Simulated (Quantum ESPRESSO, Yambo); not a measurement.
GaP (F-43m), treated twice.

```
Ga P
1.0
     0.00000    2.72525    2.72525
     2.72525    0.00000    2.72525
     2.72525    2.72525    0.00000
Ga P
1 1
Direct
  0.00000 0.00000 0.00000
  0.25000 0.25000 0.25000
```

The cell and positions come from the Crystallography Open Database and are kept as given unless a step says otherwise.

The first (Yambo, G0W0 on PBE, norm-conserving files, 4×4×4 mesh, 100 bands, screening to 129.3 eV, Godby-Needs plasmon pole) moved the gap on the mesh from 1.65 eV to 2.15 eV.

Question: What gap does the second give (Yambo, evGW0 on PBE, norm-conserving files, 4×4×4 mesh, 100 bands, screening to 129.3 eV, Godby-Needs plasmon pole, carried to self-consistency)?

2.22 eV, that is +0.07 eV from the first. Updating the levels in G widens the gap a little.

A denser mesh or path gives a starting gap of 1.59 eV: the GW mesh misses a band edge, so its gaps are not the fundamental one.

The 4×4×4 mesh is coarse for this cell, which bears on the long-range parts of exchange and screening.

Measured cost of this study's runs, whether or not they are used above (PBE, GaP, 2 atoms, cutoff 72 Ry), all on 4 MPI ranks of Arm Neoverse V1, shared host:

| program | run | k-mesh | bands | wall time |
| --- | --- | --- | --- | --- |
| Quantum ESPRESSO's pw.x | SCF | 6×6×6 | – | 3.4 s |
| Quantum ESPRESSO's pw.x | states at fixed density | 4×4×4 | 100 | 4.7 s |

Each time is that of one step. Some steps read the files of earlier runs, which need not all be listed here.

[Paths, hosts, dates, memory and timing lines, banners, echoed tables and standing remarks are left out of the program output.]

[Logs are printed without paths, hosts, clocks, repeated set-up lines and the standing remarks that a program may print on its own settings, such as how far it seeks lower states.]

[Runs of the session that timed out or met a known fault of the program may be left out.]

[Hosts, paths, dates, database ids (printed as entryN), source tags and the programs' standing remarks are cut or masked in the printed files.]

[This study's Quantum ESPRESSO runs used version 7.5.]
